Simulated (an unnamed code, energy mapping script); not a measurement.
# CoTe2 (Mattagamite): exchange couplings from total energies

Wanted: the magnetic order of CoTe2 (Mattagamite), its couplings and an estimate of its ordering temperature, by PBE+U (3.5 eV).

Calculated with the unnamed code; PBE with U = 3.5 eV on Co d, ortho-atomic projectors; plane waves, U on orthogonalised atomic orbitals unless named otherwise, collinear spin, no spin–orbit coupling.

Most raw output is cut from this account.

The database entry behind the starting cell is an old determination (1938), so it need not match the best structure at ambient conditions.

### 1. Starting point

It takes space group Pnnm (No. 58, orthorhombic). Conventional cell: a = 5.301 Å, b = 6.298 Å, c = 3.882 Å, α = 90.00°, β = 90.00°, γ = 90.00°. Co has 6 Te at 2.55 to 2.60 Å nearest. Te has 3 Co at 2.55 to 2.60 Å and 1 Te at 2.92 Å nearest. Farther neighbours and most contacts between anions are not listed.

The U corrects the self-interaction that lets semilocal functionals spread d and f electrons too far. Its value here is typed, not computed.

### 2. Which atoms carry moments

One run in the crystal's own cell, under PBE with U = 3.15 eV on Co d, ortho-atomic projectors, shows which elements keep a moment. Transition or f elements with 0.3 μB or more enter the spin model; moments induced on other atoms do not.

The input, input.yaml:

```yaml
crystal:
  lattice:
    - [5.301, 0.0, 0.0]
    - [0.0, 6.298, 0.0]
    - [0.0, 0.0, 3.882]
  atoms:
    - { symbol: Co, position: [0.0, 0.0, 0.0], spin: 3.0 }
    - { symbol: Co, position: [0.5, 0.5, 0.5], spin: 3.0 }
    - { symbol: Te, position: [0.22, 0.36, 0.0] }
    - { symbol: Te, position: [0.28, 0.86, 0.5] }
    - { symbol: Te, position: [0.78, 0.64, 0.0] }
    - { symbol: Te, position: [0.72, 0.14, 0.5] }
magnetization:
  spin_polarized: true
kpoints:
  mp_grid: { grid: [5, 4, 7] }
hamiltonian:
  xc: pbe
  hubbard:
    sites: [{ species: Co, l: d, u_eff: 3.15 }]
    projectors: ortho-atomic
scf:
  occupations: { method: fermi_dirac, width: 0.05 }
output:
  eigenvalues: true
```

Run with:

```bash
dft run input.yaml --threads 4 --pin off --max-ram 14336MiB --backend cpu --events-out ev --progress --plain --runs-dir out
```

Run time: 2.1 min. Hardware: 4 threads of Arm Neoverse V1, shared host; peak memory 1.5 GiB; 8.4 min of CPU time.

Spin moment in the sphere by atom:

```
atom  spin moment in the sphere (μB)
 Co1                            1.23
 Co2                            1.23
 Te3                           -0.06
 Te4                           -0.06
 Te5                           -0.06
 Te6                           -0.06
```

The run ends ferromagnetic; Co carries the moments.

### 3. Seed run in the crystal's own cell

A corrected shell can settle in several orbital fillings. One parallel run, with an occupation width a fifth wider than the orders use, therefore is to supply the occupation matrices. All orders start from them.

input.yaml, the sections that differ from step 2:

```yaml
kpoints:
  mp_grid: { grid: [7, 6, 9] }
hamiltonian:
  xc: pbe
  hubbard:
    sites: [{ species: Co, l: d, u_eff: 3.5 }]
    projectors: ortho-atomic
scf:
  occupations: { method: fermi_dirac, width: 0.06 }
# crystal, magnetization, output: as in step 2
```

Elapsed: 6.3 min, on 4 threads; peak memory 3.3 GiB; 25 min of CPU time.

Read from the output:

```
final state                       : ferromagnetic
electrons in the corrected shells : 8.045, 8.045 e
largest moment                    : 1.263 μB
```

### 4. Run 1 (parallel; cell A, 12 atoms)

Each cell gets its own parallel run on the same mesh, so that most of the mesh error cancels in the differences.

The input, input.yaml:

```yaml
crystal:
  lattice:
    - [5.301, 0.0, 0.0]
    - [0.0, 6.298, 3.882]
    - [0.0, -6.298, 3.882]
  atoms:
    - { symbol: Co, position: [0.0, 0.0, 0.0], spin: 3.0 }
    - { symbol: Co, position: [0.0, 0.5, 0.5], spin: 3.0 }
    - { symbol: Co, position: [0.5, 0.5, 0.0], spin: 3.0 }
    - { symbol: Co, position: [0.5, 0.0, 0.5], spin: 3.0 }
    - { symbol: Te, position: [0.22, 0.18, 0.82] }
    - { symbol: Te, position: [0.22, 0.68, 0.32] }
    - { symbol: Te, position: [0.28, 0.68, 0.82] }
    - { symbol: Te, position: [0.28, 0.18, 0.32] }
    - { symbol: Te, position: [0.78, 0.32, 0.68] }
    - { symbol: Te, position: [0.78, 0.82, 0.18] }
    - { symbol: Te, position: [0.72, 0.32, 0.18] }
    - { symbol: Te, position: [0.72, 0.82, 0.68] }
magnetization:
  spin_polarized: true
kpoints:
  mp_grid: { grid: [7, 6, 6] }
hamiltonian:
  xc: pbe
  hubbard:
    sites:
      - { species: Co, l: d, u_eff: 3.5 }
      - { site: 0, l: d, u_eff: 3.5, starting_ns: [{ spin: up, occupation_matrix: co1_major }, { spin: down, occupation_matrix: co1_minor }] }
      - { site: 1, l: d, u_eff: 3.5, starting_ns: [{ spin: up, occupation_matrix: co1_major }, { spin: down, occupation_matrix: co1_minor }] }
      - { site: 2, l: d, u_eff: 3.5, starting_ns: [{ spin: up, occupation_matrix: co2_major }, { spin: down, occupation_matrix: co2_minor }] }
      - { site: 3, l: d, u_eff: 3.5, starting_ns: [{ spin: up, occupation_matrix: co2_major }, { spin: down, occupation_matrix: co2_minor }] }
    projectors: ortho-atomic
    occupation_matrices:
      co1_major:
        matrix:
          - [0.937, 0.0, 0.0, -0.024, 0.035]
          - [0.0, 0.912, 0.025, 0.0, 0.0]
          - [0.0, 0.025, 0.939, 0.0, 0.0]
          - [-0.024, 0.0, 0.0, 0.937, 0.023]
          - [0.035, 0.0, 0.0, 0.023, 0.924]
      co1_minor:
        matrix:
          - [0.821, 0.0, 0.0, -0.144, 0.217]
          - [0.0, 0.416, 0.268, 0.0, 0.0]
          - [0.0, 0.268, 0.778, 0.0, 0.0]
          - [-0.144, 0.0, 0.0, 0.768, 0.212]
          - [0.217, 0.0, 0.0, 0.212, 0.613]
      co2_major:
        matrix:
          - [0.937, 0.0, 0.0, -0.024, -0.035]
          - [0.0, 0.912, -0.025, 0.0, 0.0]
          - [0.0, -0.025, 0.939, 0.0, 0.0]
          - [-0.024, 0.0, 0.0, 0.937, -0.023]
          - [-0.035, 0.0, 0.0, -0.023, 0.924]
      co2_minor:
        matrix:
          - [0.821, 0.0, 0.0, -0.144, -0.217]
          - [0.0, 0.416, -0.268, 0.0, 0.0]
          - [0.0, -0.268, 0.778, 0.0, 0.0]
          - [-0.144, 0.0, 0.0, 0.768, -0.212]
          - [-0.217, 0.0, 0.0, -0.212, 0.613]
scf:
  occupations: { method: fermi_dirac, width: 0.05 }
output:
  eigenvalues: true
  write_density: true
  write_potential: true
  elf: true
  volumetric_format: npy
```

Run time: 98 s. Hardware: 4 threads; peak memory 2.8 GiB.

Spin moment in the sphere by atom:

```
atom  spin moment in the sphere (μB)
 Co1                            1.26
 Co2                            1.26
 Co3                            1.26
 Co4                            1.26
 Te5                           -0.07
 Te6                           -0.07
 Te7                           -0.07
 Te8                           -0.07
 Te9                           -0.07
Te10                           -0.07
Te11                           -0.07
Te12                           -0.07
```

The run ends ferromagnetic.

Spin density in the ac plane at fractional y = 0.000, with atoms of Co within 0.2 Å of it.

Ten even steps from '0' (0.0 e/Å³) to '9' (3.8 e/Å³), each cell a mean:
```
510000000000003
000000000000000
000000000000000
000000000000000
000000000000000
000000000000000
000000000000000
000000000000000
000000021000000
000000285000000
000000153000000
000000000000000
000000000000000
000000000000000
000000000000000
000000000000000
000000000000000
000000000000000
200000000000001
920000000000005
```
Columns run along a (5.3 Å), rows up along c (7.4 Å). Atoms in or near the plane, at fractional coordinates: Co at (0.00, 0.00), Co at (0.50, 0.50).

ELF in the ac plane at fractional y = 0.000, with atoms of Co within 0.2 Å of it. It is the smooth field of the valence electrons, not physical close to the nuclei.

Ten even steps from '0' (0.03) to '9' (0.96), each cell a mean:
```
852110000011137
321221000233212
123431001355421
245543112556542
245554223555542
245565323555421
135664222354310
023432121123200
001221365212100
000112699411100
000112587312100
001221233123320
001343211245542
113455422456653
224555432355553
235655421245553
224565310134432
212343200023211
631221000012125
972110000011149
```
Columns run along a (5.3 Å), rows up along c (7.4 Å). Atoms in or near the plane, at fractional coordinates: Co at (0.00, 0.00), Co at (0.50, 0.50).

### 5. Order 2: compensated +−+−, cell A of 12 atoms

This order reverses 2 of the 2 neighbours at 3.88 Å, 4 of the 8 neighbours at 4.55 Å and 0 of the 2 neighbours at 5.30 Å, counted for an average magnetic atom.

Edit input.yaml of step 4 so:

```diff
@@ -7,5 +7,5 @@
     - { symbol: Co, position: [0.0, 0.0, 0.0], spin: 3.0 }
-    - { symbol: Co, position: [0.0, 0.5, 0.5], spin: 3.0 }
+    - { symbol: Co, position: [0.0, 0.5, 0.5], spin: -3.0 }
     - { symbol: Co, position: [0.5, 0.5, 0.0], spin: 3.0 }
-    - { symbol: Co, position: [0.5, 0.0, 0.5], spin: 3.0 }
+    - { symbol: Co, position: [0.5, 0.0, 0.5], spin: -3.0 }
     - { symbol: Te, position: [0.22, 0.18, 0.82] }
@@ -28,5 +28,5 @@
       - { site: 0, l: d, u_eff: 3.5, starting_ns: [{ spin: up, occupation_matrix: co1_major }, { spin: down, occupation_matrix: co1_minor }] }
-      - { site: 1, l: d, u_eff: 3.5, starting_ns: [{ spin: up, occupation_matrix: co1_major }, { spin: down, occupation_matrix: co1_minor }] }
+      - { site: 1, l: d, u_eff: 3.5, starting_ns: [{ spin: up, occupation_matrix: co1_minor }, { spin: down, occupation_matrix: co1_major }] }
       - { site: 2, l: d, u_eff: 3.5, starting_ns: [{ spin: up, occupation_matrix: co2_major }, { spin: down, occupation_matrix: co2_minor }] }
-      - { site: 3, l: d, u_eff: 3.5, starting_ns: [{ spin: up, occupation_matrix: co2_major }, { spin: down, occupation_matrix: co2_minor }] }
+      - { site: 3, l: d, u_eff: 3.5, starting_ns: [{ spin: up, occupation_matrix: co2_minor }, { spin: down, occupation_matrix: co2_major }] }
     projectors: ortho-atomic
```

It took 92 s on 4 threads; peak memory 3.6 GiB; 6.1 min of CPU time.

Spin moment in the sphere by atom:

```
atom  spin moment in the sphere (μB)
 Co1                            1.22
 Co2                           -1.22
 Co3                            1.22
 Co4                           -1.22
 Te5                           -0.01
 Te6                            0.01
 Te7                           -0.01
 Te8                            0.01
 Te9                            0.01
Te10                           -0.01
Te11                           -0.01
Te12                            0.01
```

The run ends antiferromagnetic, 130.52 meV a magnetic atom above the parallel order of its cell (energies taken at zero occupation width, not the printed F).

Spin density in the ac plane at fractional y = 0.000, with atoms of Co within 0.2 Å of it.

Values in e/Å³, 20 rows by 15 columns, each cell a mean:
```
 1.8  0.4  0.0  0.0  0.0  0.0  0.0  0.0  0.0  0.0  0.0  0.0  0.0  0.2  1.2
 0.2  0.1  0.0  0.0  0.0  0.0  0.0  0.0  0.0  0.0  0.0  0.0  0.0  0.1  0.2
 0.0  0.0  0.0  0.0  0.0  0.0  0.0  0.0  0.0  0.0  0.0  0.0  0.0  0.0  0.0
 0.0  0.0  0.0  0.0  0.0  0.0  0.0  0.0  0.0  0.0  0.0  0.0  0.0  0.0  0.0
 0.0  0.0  0.0  0.0  0.0  0.0  0.0  0.0  0.0  0.0  0.0  0.0  0.0  0.0  0.0
 0.0  0.0  0.0  0.0  0.0  0.0  0.0  0.0  0.0  0.0  0.0  0.0  0.0  0.0  0.0
 0.0  0.0  0.0  0.0  0.0  0.0  0.0  0.0  0.0  0.0  0.0  0.0  0.0  0.0  0.0
 0.0  0.0  0.0  0.0  0.0  0.0 -0.1 -0.1 -0.1  0.0  0.0  0.0  0.0  0.0  0.0
 0.0  0.0  0.0  0.0  0.0 -0.1 -0.3 -0.7 -0.5 -0.1  0.0  0.0  0.0  0.0  0.0
 0.0  0.0  0.0  0.0  0.0  0.0 -0.7 -3.2 -2.1 -0.1  0.0  0.0  0.0  0.0  0.0
 0.0  0.0  0.0  0.0  0.0  0.0 -0.4 -1.8 -1.4 -0.2  0.0  0.0  0.0  0.0  0.0
 0.0  0.0  0.0  0.0  0.0  0.0 -0.1 -0.2 -0.2 -0.1  0.0  0.0  0.0  0.0  0.0
 0.0  0.0  0.0  0.0  0.0  0.0  0.0  0.0  0.0  0.0  0.0  0.0  0.0  0.0  0.0
 0.0  0.0  0.0  0.0  0.0  0.0  0.0  0.0  0.0  0.0  0.0  0.0  0.0  0.0  0.0
 0.0  0.0  0.0  0.0  0.0  0.0  0.0  0.0  0.0  0.0  0.0  0.0  0.0  0.0  0.0
 0.0  0.0  0.0  0.0  0.0  0.0  0.0  0.0  0.0  0.0  0.0  0.0  0.0  0.0  0.0
 0.0  0.0  0.0  0.0  0.0  0.0  0.0  0.0  0.0  0.0  0.0  0.0  0.0  0.0  0.0
 0.1  0.1  0.0  0.0  0.0  0.0  0.0  0.0  0.0  0.0  0.0  0.0  0.0  0.0  0.1
 0.7  0.3  0.1  0.0  0.0  0.0  0.0  0.0  0.0  0.0  0.0  0.0  0.0  0.1  0.4
 3.6  0.8  0.0  0.0  0.0  0.0  0.0  0.0  0.0  0.0  0.0  0.0  0.0  0.1  1.8
```
Columns run along a (5.3 Å), rows up along c (7.4 Å). Atoms in or near the plane, at fractional coordinates: Co at (0.00, 0.00), Co at (0.50, 0.50).

ELF in the ac plane at fractional y = 0.000, with atoms of Co within 0.2 Å of it. It is the smooth field of the valence electrons, not physical close to the nuclei.

Ten even steps from '0' (0.03) to '9' (0.96), each cell a mean:
```
852110000012137
321221000233212
123431001455421
245543112556542
245554223555542
245565323555421
135664222354310
023442121123200
001221365212100
000112699411100
000112587312100
001221233123320
001343211245542
113455422456553
224555432355553
235655421245553
224565310134432
212343200023211
631221000012125
972110000011149
```
Columns run along a (5.3 Å), rows up along c (7.4 Å). Atoms in or near the plane, at fractional coordinates: Co at (0.00, 0.00), Co at (0.50, 0.50).

### 6. Run 3 (uncompensated +++−; cell A, 12 atoms)

This order reverses 1 of the 2 neighbours at 3.88 Å, 4 of the 8 neighbours at 4.55 Å and 0 of the 2 neighbours at 5.30 Å, counted for an average magnetic atom.

Edit input.yaml of step 5 so:

```diff
@@ -7,3 +7,3 @@
     - { symbol: Co, position: [0.0, 0.0, 0.0], spin: 3.0 }
-    - { symbol: Co, position: [0.0, 0.5, 0.5], spin: -3.0 }
+    - { symbol: Co, position: [0.0, 0.5, 0.5], spin: 3.0 }
     - { symbol: Co, position: [0.5, 0.5, 0.0], spin: 3.0 }
@@ -28,3 +28,3 @@
       - { site: 0, l: d, u_eff: 3.5, starting_ns: [{ spin: up, occupation_matrix: co1_major }, { spin: down, occupation_matrix: co1_minor }] }
-      - { site: 1, l: d, u_eff: 3.5, starting_ns: [{ spin: up, occupation_matrix: co1_minor }, { spin: down, occupation_matrix: co1_major }] }
+      - { site: 1, l: d, u_eff: 3.5, starting_ns: [{ spin: up, occupation_matrix: co1_major }, { spin: down, occupation_matrix: co1_minor }] }
       - { site: 2, l: d, u_eff: 3.5, starting_ns: [{ spin: up, occupation_matrix: co2_major }, { spin: down, occupation_matrix: co2_minor }] }
@@ -65,5 +65 @@
   eigenvalues: true
-  write_density: true
-  write_potential: true
-  elf: true
-  volumetric_format: npy
```

Wall time 2.8 min (4 threads); peak memory 3.8 GiB.

The run ends ferrimagnetic, 103.57 meV a magnetic atom above the parallel order of its cell (energies taken at zero occupation width, not the printed F).

### 7. Run 4 (parallel; cell B, 6 atoms)

A new cell needs its own zero of energy.

The input, input.yaml:

```yaml
crystal:
  lattice:
    - [0.0, 0.0, 3.882]
    - [5.301, 0.0, 0.0]
    - [0.0, 6.298, 0.0]
  atoms:
    - { symbol: Co, position: [0.0, 0.0, 0.0], spin: 3.0 }
    - { symbol: Co, position: [0.5, 0.5, 0.5], spin: 3.0 }
    - { symbol: Te, position: [0.0, 0.22, 0.36] }
    - { symbol: Te, position: [0.5, 0.28, 0.86] }
    - { symbol: Te, position: [0.0, 0.78, 0.64] }
    - { symbol: Te, position: [0.5, 0.72, 0.14] }
magnetization:
  spin_polarized: true
kpoints:
  mp_grid: { grid: [9, 7, 6] }
hamiltonian:
  xc: pbe
  hubbard:
    sites:
      - { species: Co, l: d, u_eff: 3.5 }
      - { site: 0, l: d, u_eff: 3.5, starting_ns: [{ spin: up, occupation_matrix: co1_major }, { spin: down, occupation_matrix: co1_minor }] }
      - { site: 1, l: d, u_eff: 3.5, starting_ns: [{ spin: up, occupation_matrix: co2_major }, { spin: down, occupation_matrix: co2_minor }] }
    projectors: ortho-atomic
    occupation_matrices:
      co1_major:
        matrix:
          - [0.937, 0.0, 0.0, -0.024, 0.035]
          - [0.0, 0.912, 0.025, 0.0, 0.0]
          - [0.0, 0.025, 0.939, 0.0, 0.0]
          - [-0.024, 0.0, 0.0, 0.937, 0.023]
          - [0.035, 0.0, 0.0, 0.023, 0.924]
      co1_minor:
        matrix:
          - [0.821, 0.0, 0.0, -0.144, 0.217]
          - [0.0, 0.416, 0.268, 0.0, 0.0]
          - [0.0, 0.268, 0.778, 0.0, 0.0]
          - [-0.144, 0.0, 0.0, 0.768, 0.212]
          - [0.217, 0.0, 0.0, 0.212, 0.613]
      co2_major:
        matrix:
          - [0.937, 0.0, 0.0, -0.024, -0.035]
          - [0.0, 0.912, -0.025, 0.0, 0.0]
          - [0.0, -0.025, 0.939, 0.0, 0.0]
          - [-0.024, 0.0, 0.0, 0.937, -0.023]
          - [-0.035, 0.0, 0.0, -0.023, 0.924]
      co2_minor:
        matrix:
          - [0.821, 0.0, 0.0, -0.144, -0.217]
          - [0.0, 0.416, -0.268, 0.0, 0.0]
          - [0.0, -0.268, 0.778, 0.0, 0.0]
          - [-0.144, 0.0, 0.0, 0.768, -0.212]
          - [-0.217, 0.0, 0.0, -0.212, 0.613]
scf:
  occupations: { method: fermi_dirac, width: 0.05 }
output:
  eigenvalues: true
```

Run time: 38 s. Hardware: 4 threads; peak memory 1.3 GiB; 2.4 min of CPU time.

The run ends ferromagnetic. For each magnetic atom its energy differs from the parallel run of the first cell by -1.76 meV, an error that one common reference would have brought in.

### 8. Compensated +− start in cell B (6 atoms)

This order reverses 0 of the 2 neighbours at 3.88 Å, 8 of the 8 neighbours at 4.55 Å and 0 of the 2 neighbours at 5.30 Å, counted for an average magnetic atom.

Edit input.yaml of step 7 so:

```diff
@@ -7,3 +7,3 @@
     - { symbol: Co, position: [0.0, 0.0, 0.0], spin: 3.0 }
-    - { symbol: Co, position: [0.5, 0.5, 0.5], spin: 3.0 }
+    - { symbol: Co, position: [0.5, 0.5, 0.5], spin: -3.0 }
     - { symbol: Te, position: [0.0, 0.22, 0.36] }
@@ -22,3 +22,3 @@
       - { site: 0, l: d, u_eff: 3.5, starting_ns: [{ spin: up, occupation_matrix: co1_major }, { spin: down, occupation_matrix: co1_minor }] }
-      - { site: 1, l: d, u_eff: 3.5, starting_ns: [{ spin: up, occupation_matrix: co2_major }, { spin: down, occupation_matrix: co2_minor }] }
+      - { site: 1, l: d, u_eff: 3.5, starting_ns: [{ spin: up, occupation_matrix: co2_minor }, { spin: down, occupation_matrix: co2_major }] }
     projectors: ortho-atomic
```

It took 76 s on 4 threads; peak memory 1.6 GiB; 5.1 min of CPU time.

The run ends antiferromagnetic, 146.88 meV a magnetic atom above the parallel order of its cell (energies taken at zero occupation width, not the printed F).

### 9. Order 6: parallel, cell C of 12 atoms

Edit input.yaml of step 8 so:

```diff
@@ -2,12 +2,18 @@
   lattice:
-    - [0.0, 0.0, 3.882]
-    - [5.301, 0.0, 0.0]
-    - [0.0, 6.298, 0.0]
+    - [0.0, 0.0, -3.882]
+    - [5.301, 6.298, 0.0]
+    - [5.301, -6.298, 0.0]
   atoms:
     - { symbol: Co, position: [0.0, 0.0, 0.0], spin: 3.0 }
-    - { symbol: Co, position: [0.5, 0.5, 0.5], spin: -3.0 }
-    - { symbol: Te, position: [0.0, 0.22, 0.36] }
-    - { symbol: Te, position: [0.5, 0.28, 0.86] }
-    - { symbol: Te, position: [0.0, 0.78, 0.64] }
-    - { symbol: Te, position: [0.5, 0.72, 0.14] }
+    - { symbol: Co, position: [0.0, 0.5, 0.5], spin: 3.0 }
+    - { symbol: Co, position: [0.5, 0.5, 0.0], spin: 3.0 }
+    - { symbol: Co, position: [0.5, 0.0, 0.5], spin: 3.0 }
+    - { symbol: Te, position: [0.0, 0.29, 0.93] }
+    - { symbol: Te, position: [0.0, 0.79, 0.43] }
+    - { symbol: Te, position: [0.5, 0.57, 0.71] }
+    - { symbol: Te, position: [0.5, 0.07, 0.21] }
+    - { symbol: Te, position: [0.0, 0.71, 0.07] }
+    - { symbol: Te, position: [0.0, 0.21, 0.57] }
+    - { symbol: Te, position: [0.5, 0.43, 0.29] }
+    - { symbol: Te, position: [0.5, 0.93, 0.79] }
 magnetization:
@@ -15,3 +21,3 @@
 kpoints:
-  mp_grid: { grid: [9, 7, 6] }
+  mp_grid: { grid: [9, 5, 5] }
 hamiltonian:
@@ -22,3 +28,5 @@
       - { site: 0, l: d, u_eff: 3.5, starting_ns: [{ spin: up, occupation_matrix: co1_major }, { spin: down, occupation_matrix: co1_minor }] }
-      - { site: 1, l: d, u_eff: 3.5, starting_ns: [{ spin: up, occupation_matrix: co2_minor }, { spin: down, occupation_matrix: co2_major }] }
+      - { site: 1, l: d, u_eff: 3.5, starting_ns: [{ spin: up, occupation_matrix: co1_major }, { spin: down, occupation_matrix: co1_minor }] }
+      - { site: 2, l: d, u_eff: 3.5, starting_ns: [{ spin: up, occupation_matrix: co2_major }, { spin: down, occupation_matrix: co2_minor }] }
+      - { site: 3, l: d, u_eff: 3.5, starting_ns: [{ spin: up, occupation_matrix: co2_major }, { spin: down, occupation_matrix: co2_minor }] }
     projectors: ortho-atomic
```

It took 81 s on 4 threads; peak memory 2.6 GiB.

The run ends ferromagnetic. For each magnetic atom its energy differs from the parallel run of the first cell by -1.82 meV, an error that one common reference would have brought in.

[end of part 1 of 2]

[Logs and program files are shortened in this print: banners, set-up blocks, solver, clock and traceback lines can be left out without a mark of their own.]

[Logs are printed without paths, hosts, clocks, repeated set-up lines and the standing remarks that a program may print on its own settings, such as how far it seeks lower states.]

[Hosts, paths, dates, database ids (printed as entryN), source tags and the programs' standing remarks are cut or masked in the printed files.]

[Where a cell is said to come from a database of computed structures, the database is the Materials Project.]
